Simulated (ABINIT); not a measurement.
# Quasiparticle gap of Rb2Te (Fm-3m) in ABINIT, part 2 of 3

Aim: the G0W0 gap of Rb2Te (Fm-3m) on LDA, step by step.

ABINIT 10.8.3; LDA and many-body steps on it, plane waves. Known limits of the many-body steps: not at the basis limit; no spin-orbit coupling; coarse k mesh.

So far. Step 2 (Ground state): The gap is indirect, with the least direct gap 0.20 eV higher.

**3. Bands along the symmetry lines**

Level of this step: DFT, LDA, plane waves, norm-conserving pseudopotentials (ABINIT).

Levels along a band path, at the cheap level, show where the edges lie and whether the meshes to come will hold them.

Contents of run.abi:

```
acell 3*1.0 Angstrom
rprim 
  0.000000000000 4.281104429000 4.281104429000
  4.281104429000 0.000000000000 4.281104429000
  4.281104429000 4.281104429000 -0.000000000000
ntypat 2
znucl 37 52
natom 3
typat 1 1 2
xred 
  0.250000000000 0.250000000000 0.250000000000
  0.750000000000 0.750000000000 0.750000000000
  0.000000000000 0.000000000000 0.000000000000
pp_dirpath "pseudos"
pseudos "Rb.upf, Te.upf"
ecut 39
iscf -2
irdden 1
kptopt 0
nkpt 50
kpt 
  0.00000000 0.00000000 0.00000000
  0.06250000 0.00000000 0.06250000
  0.12500000 0.00000000 0.12500000
  0.18750000 0.00000000 0.18750000
  0.25000000 0.00000000 0.25000000
  0.31250000 0.00000000 0.31250000
  0.37500000 0.00000000 0.37500000
  0.43750000 0.00000000 0.43750000
  0.50000000 0.00000000 0.50000000
  0.51562500 0.03125000 0.51562500
  0.53125000 0.06250000 0.53125000
  0.54687500 0.09375000 0.54687500
  0.56250000 0.12500000 0.56250000
  0.57812500 0.15625000 0.57812500
  0.59375000 0.18750000 0.59375000
  0.60937500 0.21875000 0.60937500
  0.62500000 0.25000000 0.62500000
  0.37500000 0.37500000 0.75000000
  0.32812500 0.32812500 0.65625000
  0.28125000 0.28125000 0.56250000
  0.23437500 0.23437500 0.46875000
  0.18750000 0.18750000 0.37500000
  0.14062500 0.14062500 0.28125000
  0.09375000 0.09375000 0.18750000
  0.04687500 0.04687500 0.09375000
  0.00000000 0.00000000 0.00000000
  0.06250000 0.06250000 0.06250000
  0.12500000 0.12500000 0.12500000
  0.18750000 0.18750000 0.18750000
  0.25000000 0.25000000 0.25000000
  0.31250000 0.31250000 0.31250000
  0.37500000 0.37500000 0.37500000
  0.43750000 0.43750000 0.43750000
  0.50000000 0.50000000 0.50000000
  0.50000000 0.46875000 0.53125000
  0.50000000 0.43750000 0.56250000
  0.50000000 0.40625000 0.59375000
  0.50000000 0.37500000 0.62500000
  0.50000000 0.34375000 0.65625000
  0.50000000 0.31250000 0.68750000
  0.50000000 0.28125000 0.71875000
  0.50000000 0.25000000 0.75000000
  0.50000000 0.21875000 0.71875000
  0.50000000 0.18750000 0.68750000
  0.50000000 0.15625000 0.65625000
  0.50000000 0.12500000 0.62500000
  0.50000000 0.09375000 0.59375000
  0.50000000 0.06250000 0.56250000
  0.50000000 0.03125000 0.53125000
  0.50000000 0.00000000 0.50000000
istwfk *1
nband 28
nbdbuf 2
tolwfr 1e-08
nstep 40
prtwf 0
prtvol 0
indata_prefix "in"
outdata_prefix "out"
tmpdata_prefix "tmp"
```

The run is started by

```
> OMP_NUM_THREADS=1 mpirun -n 8 abinit run.abi > log
```

Numbers of over 12 decimals in the logs are rounded to 6 here.

Output:

```text
.Version 10.8.3 of ABINIT. v10.8.2 released Aug 2026.

 Symmetries : space group Fm -3 m (#225); Bravais cF (face-center cubic)
[... echo of the input left out ...]
== DATASET  1 ==================================================================
-   mpi_nproc: 8, omp_nthreads: 1 (-1 if OMP is not activated)

--- !DatasetInfo
iteration_state: {dtset: 1, }
dimensions: {natom: 3, nkpt: 50, mband: 28, nsppol: 1, nspinor: 1, nspden: 1, mpw: 12392, }
cutoff_energies: {ecut:  39.0, pawecutdg:  -1.0, }
electrons: {nelect:   4.20000000E+01, charge:   0.00000000E+00, occopt:   1.00000000E+00, tsmear:   1.00000000E-02, }

 Real(R)+Recip(G) space primitive vectors, cartesian coordinates (Bohr,Bohr^-1):
 R(1)=  0.0000000  8.0901149  8.0901149  G(1)= -0.0618038  0.0618038  0.0618038
 R(2)=  8.0901149  0.0000000  8.0901149  G(2)=  0.0618038 -0.0618038  0.0618038
 R(3)=  8.0901149  8.0901149  0.0000000  G(3)=  0.0618038  0.0618038 -0.0618038
 Unit cell volume ucvol=  1.0589954E+03 bohr^3
 Angles (23,13,12)=  6.00000000E+01  6.00000000E+01  6.00000000E+01 degrees

 getcut: wavevector=  0.0000  0.0000  0.0000  ngfft=  72  72  72
         ecut(hartree)=     39.000   => boxcut(ratio)=   2.23854

 getcut : COMMENT -
  Note that boxcut > 2.2 ; recall that boxcut=Gcut(box)/Gcut(sphere) = 2
  is sufficient for exact treatment of convolution.
  Such a large boxcut is a waste : you could raise ecut
  e.g. ecut=   48.857965 Hartrees makes boxcut=2

--- Pseudopotential description ------------------------------------------------
- Rb Generated using ONCVPSP code by D. R. Hamann
- 37.00000   9.00000  180309                  znucl, zion, pspdat
12 -1012 2 -1 2226                            pspcod,pspxc,lmax,lloc,mmax
     nproj     2     2     2
  pspatm : epsatm=   34.43095479
         --- l  ekb(1:nproj) -->
             0    9.016699   -0.508289
             1    3.217695   -0.387021
             2    1.152608   -1.054299
 pspatm: atomic psp has been read  and splines computed

- Te Generated using ONCVPSP code by D. R. Hamann
- 52.00000  24.00000  180309                  znucl, zion, pspdat
12 -1012 2 -1 1278                            pspcod,pspxc,lmax,lloc,mmax
     nproj     2     2     2
  pspatm : epsatm=   29.40961451
         --- l  ekb(1:nproj) -->
[...]
pspatm: atomic psp has been read  and splines computed

--------------------------------------------------------------------------------

================================================================================
 prteigrs : about to open file out_EIG
 Non-SCF case, kpt    1 (  0.00000  0.00000  0.00000), residuals and eigenvalues=
  9.50E-09  1.70E-09  3.93E-09  6.16E-09  2.13E-09  3.03E-09  4.14E-09  1.07E-09
  1.45E-09  9.02E-09  6.09E-09  2.43E-09  3.17E-09  7.81E-09  1.98E-09  3.13E-09
  6.43E-09  5.66E-09  1.60E-09  3.76E-09  5.74E-09  5.05E-09  4.46E-09  7.56E-09
  2.34E-09  4.18E-09  6.69E-09  9.97E-09
[...]
6.64E-09  8.33E-09  1.47E-08  6.26E-07
[...]
Non-SCF case, kpt    3 (  0.12500  0.00000  0.12500), residuals and eigenvalues=
[...]
Non-SCF case, kpt   49 (  0.50000  0.03125  0.53125), residuals and eigenvalues=
[...]
Non-SCF case, kpt   50 (  0.50000  0.00000  0.50000), residuals and eigenvalues=
[...]
-3.7807E-01 -3.7807E-01 -3.6850E-01 -3.6850E-01 -3.6765E-01 -2.9655E-01
 -1.6834E-02  1.2439E-02  1.2439E-02  1.1698E-01  1.5100E-01  2.0345E-01
[...]
--- !ResultsGS
iteration_state: {dtset: 1, }
comment   : Summary of ground state results
lattice_vectors:
- [  0.0000000,   8.0901149,   8.0901149, ]
- [  8.0901149,   0.0000000,   8.0901149, ]
- [  8.0901149,   8.0901149,  -0.0000000, ]
lattice_lengths: [  11.44115,   11.44115,   11.44115, ]
lattice_angles: [ 60.000,  60.000,  60.000, ] # degrees, (23, 13, 12)
lattice_volume:   1.0589954E+03
convergence: {deltae:  0.000E+00, res2:  0.000E+00, residm:  9.981E-09, diffor:  0.000E+00, }
etotal    :  -3.35280352E+02
entropy   :   0.00000000E+00
fermie    :   1.24387312E-02
cartesian_stress_tensor: null
pressure_GPa: null
xred      :
- [  2.5000E-01,   2.5000E-01,   2.5000E-01, Rb]
- [  7.5000E-01,   7.5000E-01,   7.5000E-01, Rb]
- [  0.0000E+00,   0.0000E+00,   0.0000E+00, Te]
cartesian_forces: null
force_length_stats: {min: null, max: null, mean: null, }

 Integrated electronic density in atomic spheres:
 ------------------------------------------------
 Atom  Sphere_radius  Integrated_density
[...]
================================================================================

 ----iterations are completed or convergence reached----

 Mean square residual over all n,k,spin=   50.168E-10; max=  99.812E-10
 reduced coordinates (array xred) for    3 atoms
[...]
0.750000000000      0.750000000000      0.750000000000
       0.000000000000      0.000000000000      0.000000000000

 cartesian coordinates (angstrom) at end:
[...]
length scales=  1.889726125908  1.889726125908  1.889726125908 bohr
              =  1.000000000000  1.000000000000  1.000000000000 angstroms
 prteigrs : about to open file out_EIG
 Eigenvalues (hartree) for nkpt=  50  k points:
 kpt#   1, nband= 28, wtk=  1.00000, kpt=  0.0000  0.0000  0.0000 (reduced coord)
[...]
kpt#   2, nband= 28, wtk=  1.00000, kpt=  0.0625  0.0000  0.0625 (reduced coord)
[...]
kpt#   3, nband= 28, wtk=  1.00000, kpt=  0.1250  0.0000  0.1250 (reduced coord)
[...]
kpt#  49, nband= 28, wtk=  1.00000, kpt=  0.5000  0.0313  0.5313 (reduced coord)
[...]
0.21021    0.23291    0.23460    0.24246
 kpt#  50, nband= 28, wtk=  1.00000, kpt=  0.5000  0.0000  0.5000 (reduced coord)
[...]
-1.24457   -0.95692   -0.95646   -0.38335   -0.37807   -0.37807   -0.36850   -0.36850
  -0.36765   -0.29655   -0.01683    0.01244    0.01244    0.11698    0.15100    0.20345
   0.21115    0.23456    0.23456    0.24223

== END DATASET(S) ==============================================================
================================================================================

 -outvars: echo values of variables after computation  --------
            nband          28
             nkpt          50
          spgroup         225
 [... the other variables as echoed above ...]

 Calculation completed.
```

Elapsed: 63 s, on 8 MPI ranks of Arm Neoverse V2, shared host; peak memory 1 GiB; 8.4 min of CPU time.

Numbers from this step:

| Property | Result |
| --- | --- |
| gap | 1.648 eV |
| k of the valence top | 0.5, 0, 0.5 |
| k of the conduction bottom | 0, 0, 0 |
| least direct gap | 1.851 eV |

The gap is 1.648 eV, as in the run before at this level.

The electronic bands at the labelled points (eV, zero at the top of the highest filled band):

| point | band 18 | band 19 | band 20 | band 21 | band 22 | band 23 | band 24 | band 25 |
| --- | --- | --- | --- | --- | --- | --- | --- | --- |
| Γ | -8.65 | -0.20 | -0.20 | -0.20 | 1.65 | 4.25 | 4.25 | 6.20 |
| halfway | -8.51 | -0.61 | -0.10 | -0.10 | 2.92 | 3.84 | 4.62 | 4.81 |
| X | -8.41 | -0.80 | 0.00 | 0.00 | 2.84 | 3.77 | 5.20 | 5.41 |
| halfway | -8.41 | -0.74 | -0.06 | 0.00 | 2.89 | 3.85 | 5.23 | 5.23 |
| U | -8.41 | -0.60 | -0.22 | -0.02 | 3.03 | 4.02 | 4.97 | 5.28 |
| jump to K | -8.41 | -0.60 | -0.22 | -0.02 | 3.03 | 4.02 | 4.97 | 5.28 |
| halfway | -8.51 | -0.52 | -0.17 | -0.12 | 2.97 | 4.17 | 4.35 | 5.20 |
| Γ | -8.65 | -0.20 | -0.20 | -0.20 | 1.65 | 4.25 | 4.25 | 6.20 |
| halfway | -8.54 | -0.50 | -0.14 | -0.14 | 2.62 | 4.35 | 4.35 | 5.13 |
| L | -8.45 | -0.62 | -0.08 | -0.08 | 3.54 | 3.94 | 4.55 | 4.55 |
| halfway | -8.43 | -0.52 | -0.26 | -0.05 | 3.34 | 4.02 | 4.65 | 4.82 |
| W | -8.41 | -0.42 | -0.42 | -0.01 | 3.01 | 4.38 | 4.38 | 5.26 |
| halfway | -8.41 | -0.69 | -0.13 | -0.01 | 2.92 | 3.94 | 4.96 | 5.42 |
| X | -8.41 | -0.80 | 0.00 | 0.00 | 2.84 | 3.77 | 5.20 | 5.41 |

The electronic bands as a text plot (rows in eV, shown from -8.0 to 5.3 only):

```
    5.0 |     +++++++++++++++++++           +         ++++++ ++++
    4.5 |++++++++++         +++++++++++++++++++++++++++++++++
    3.9 |  ++++++++++++++++++++++               ++++++++    +++++
    3.4 |       ++         +++++               +++++ +++
    2.8 |     ++  +++++++++     +           +++         +++++++++
    2.3 |  +++                   ++++      +
    1.7 |++                          ++++++
    1.2 |
    0.6 |
    0.0 |********************************************************
   -0.5 | *********   ****************  ************************
   -1.1 |          ***                                          *
   -1.6 |
   -2.2 |
   -2.7 |
   -3.3 |
   -3.8 |
   -4.4 |
   -4.9 |
   -5.5 |
   -6.1 |
   -6.6 |
   -7.2 |
   -7.7 |
         Γ           X  U|K            Γ         L        W     X
```

**4. Empty states on the mesh, 2×2×2 mesh, 121 bands**

The sums over transitions need many empty states on a uniform mesh; this step solves for them.

Contents of run.abi:

```
acell 3*1.0 Angstrom
rprim 
  0.000000000000 4.281104429000 4.281104429000
  4.281104429000 0.000000000000 4.281104429000
  4.281104429000 4.281104429000 -0.000000000000
ntypat 2
znucl 37 52
natom 3
typat 1 1 2
xred 
  0.250000000000 0.250000000000 0.250000000000
  0.750000000000 0.750000000000 0.750000000000
  0.000000000000 0.000000000000 0.000000000000
pp_dirpath "pseudos"
pseudos "Rb.upf, Te.upf"
ecut 39
ngkpt 2 2 2
nshiftk 1
shiftk 0 0 0
kptopt 1
chksymbreak 0
iscf -2
irdden 1
istwfk *1
nband 121
nbdbuf 10
tolwfr 1e-09
nstep 60
prtvol 0
indata_prefix "in"
outdata_prefix "out"
tmpdata_prefix "tmp"
```

Output:

```text
.Version 10.8.3 of ABINIT. v10.8.2 released Aug 2026.

 Symmetries : space group Fm -3 m (#225); Bravais cF (face-center cubic)
[... echo of the input left out ...]
== DATASET  1 ==================================================================
-   mpi_nproc: 8, omp_nthreads: 1 (-1 if OMP is not activated)
-    --> not optimal distribution: autoparal keyword recommended in input file <--

--- !DatasetInfo
iteration_state: {dtset: 1, }
dimensions: {natom: 3, nkpt: 3, mband: 121, nsppol: 1, nspinor: 1, nspden: 1, mpw: 12339, }
cutoff_energies: {ecut:  39.0, pawecutdg:  -1.0, }
electrons: {nelect:   4.20000000E+01, charge:   0.00000000E+00, occopt:   1.00000000E+00, tsmear:   1.00000000E-02, }

 Real(R)+Recip(G) space primitive vectors, cartesian coordinates (Bohr,Bohr^-1):
 R(1)=  0.0000000  8.0901149  8.0901149  G(1)= -0.0618038  0.0618038  0.0618038
 R(2)=  8.0901149  0.0000000  8.0901149  G(2)=  0.0618038 -0.0618038  0.0618038
 R(3)=  8.0901149  8.0901149  0.0000000  G(3)=  0.0618038  0.0618038 -0.0618038
 Unit cell volume ucvol=  1.0589954E+03 bohr^3
 Angles (23,13,12)=  6.00000000E+01  6.00000000E+01  6.00000000E+01 degrees

 getcut: wavevector=  0.0000  0.0000  0.0000  ngfft=  72  72  72
         ecut(hartree)=     39.000   => boxcut(ratio)=   2.23854

 getcut : COMMENT -
  Note that boxcut > 2.2 ; recall that boxcut=Gcut(box)/Gcut(sphere) = 2
  is sufficient for exact treatment of convolution.
  Such a large boxcut is a waste : you could raise ecut
  e.g. ecut=   48.857965 Hartrees makes boxcut=2

--- Pseudopotential description ------------------------------------------------
- Rb Generated using ONCVPSP code by D. R. Hamann
- 37.00000   9.00000  180309                  znucl, zion, pspdat
12 -1012 2 -1 2226                            pspcod,pspxc,lmax,lloc,mmax
     nproj     2     2     2
  pspatm : epsatm=   34.43095479
         --- l  ekb(1:nproj) -->
             0    9.016699   -0.508289
             1    3.217695   -0.387021
             2    1.152608   -1.054299
 pspatm: atomic psp has been read  and splines computed

- Te Generated using ONCVPSP code by D. R. Hamann
- 52.00000  24.00000  180309                  znucl, zion, pspdat
12 -1012 2 -1 1278                            pspcod,pspxc,lmax,lloc,mmax
     nproj     2     2     2
  pspatm : epsatm=   29.40961451
         --- l  ekb(1:nproj) -->
[...]
pspatm: atomic psp has been read  and splines computed

--------------------------------------------------------------------------------

================================================================================
 prteigrs : about to open file out_EIG
 Non-SCF case, kpt    1 (  0.00000  0.00000  0.00000), residuals and eigenvalues=
  3.89E-10  1.82E-10  2.93E-10  1.57E-10  1.49E-10  2.73E-10  4.52E-10  1.55E-10
  1.50E-10  2.16E-10  8.51E-10  3.56E-10  8.29E-10  7.93E-10  2.20E-10  3.55E-10
  4.64E-10  2.99E-10  1.27E-10  1.80E-10  4.95E-10  1.77E-10  4.25E-10  5.11E-10
[...]
1.92E-04
 -5.7412E+00 -3.9105E+00 -3.9105E+00 -3.9105E+00 -1.2448E+00 -1.2448E+00
 -1.2448E+00 -1.2446E+00 -1.2446E+00 -9.5739E-01 -9.5602E-01 -3.7630E-01
 -3.7630E-01 -3.7630E-01 -3.6959E-01 -3.6959E-01 -3.6959E-01 -3.0528E-01
[...]
1.3249E+00  1.3249E+00  1.3374E+00  1.3374E+00  1.3374E+00  1.3819E+00
  1.3819E+00  1.3819E+00  1.4037E+00  1.4203E+00  1.4203E+00  1.4465E+00
  1.4466E+00
 prteigrs : prtvol=0 or 1, do not print more k-points.

--- !ResultsGS
iteration_state: {dtset: 1, }
comment   : Summary of ground state results
lattice_vectors:
- [  0.0000000,   8.0901149,   8.0901149, ]
- [  8.0901149,   0.0000000,   8.0901149, ]
- [  8.0901149,   8.0901149,  -0.0000000, ]
lattice_lengths: [  11.44115,   11.44115,   11.44115, ]
lattice_angles: [ 60.000,  60.000,  60.000, ] # degrees, (23, 13, 12)
lattice_volume:   1.0589954E+03
convergence: {deltae:  0.000E+00, res2:  0.000E+00, residm:  9.978E-10, diffor:  0.000E+00, }
etotal    :  -3.35280352E+02
entropy   :   0.00000000E+00
fermie    :   1.24387312E-02
cartesian_stress_tensor: null
pressure_GPa: null
xred      :
- [  2.5000E-01,   2.5000E-01,   2.5000E-01, Rb]
- [  7.5000E-01,   7.5000E-01,   7.5000E-01, Rb]
- [  0.0000E+00,   0.0000E+00,   0.0000E+00, Te]
cartesian_forces: null
force_length_stats: {min: null, max: null, mean: null, }

 Integrated electronic density in atomic spheres:
 ------------------------------------------------
 Atom  Sphere_radius  Integrated_density
[...]
================================================================================

 ----iterations are completed or convergence reached----

 Mean square residual over all n,k,spin=   46.260E-11; max=  99.785E-11
 reduced coordinates (array xred) for    3 atoms
[...]
0.750000000000      0.750000000000      0.750000000000
       0.000000000000      0.000000000000      0.000000000000

 cartesian coordinates (angstrom) at end:
    1      2.140552     2.140552     2.140552
    2      6.421657     6.421657     6.421657
    3      0.000000     0.000000     0.000000
 length scales=  1.889726125908  1.889726125908  1.889726125908 bohr
              =  1.000000000000  1.000000000000  1.000000000000 angstroms
 prteigrs : about to open file out_EIG
 Eigenvalues (hartree) for nkpt=   3  k points:
 kpt#   1, nband=121, wtk=  0.12500, kpt=  0.0000  0.0000  0.0000 (reduced coord)
[...]
1.28973    1.29317    1.29317    1.29317    1.32491    1.32491    1.33739    1.33739
   1.33739    1.38192    1.38192    1.38192    1.40373    1.42027    1.42032    1.44650
   1.44663
 prteigrs : prtvol=0 or 1, do not print more k-points.

== END DATASET(S) ==============================================================
================================================================================

 -outvars: echo values of variables after computation  --------
            nband         121
             nkpt           3
          spgroup         225
 [... the other variables as echoed above ...]

 Calculation completed.
```

Run time: 47 s. Hardware: 8 MPI ranks; peak memory 0.82 GiB.

This step gave:

| Item | Value |
| --- | --- |
| gap | 1.648 eV |
| k of the valence top | 0.5, 0.5, 0 |
| k of the conduction bottom | 0, 0, 0 |
| least direct gap | 1.851 eV |
| k points computed | 3 |
| lowest point of the top converged band, above the valence top | 35.89 eV |

On this mesh the gap is 1.648 eV.

(Continued in part 3 of 3.)

[Paths, hosts, dates, memory and timing lines, banners, echoed tables and standing remarks are left out of the program output.]

[Logs are printed without paths, hosts, clocks, repeated set-up lines and the standing remarks that a program may print on its own settings, such as how far it seeks lower states.]

[Runs of the session that timed out or met a known fault of the program may be left out.]

[Hosts, paths, dates, database ids (printed as entryN), source tags and the programs' standing remarks are cut or masked in the printed files.]

[G0W0 gaps are taken among the corrected bands and points alone; a level outside them can change the order at an edge.]

[Where the unnamed code stands beside ABINIT at settings called matched, ABINIT's density can come from a denser mesh and the files from another edition; pairs whose starting gaps differed by over 0.03 eV were left out, so agreement reads better than it is.]
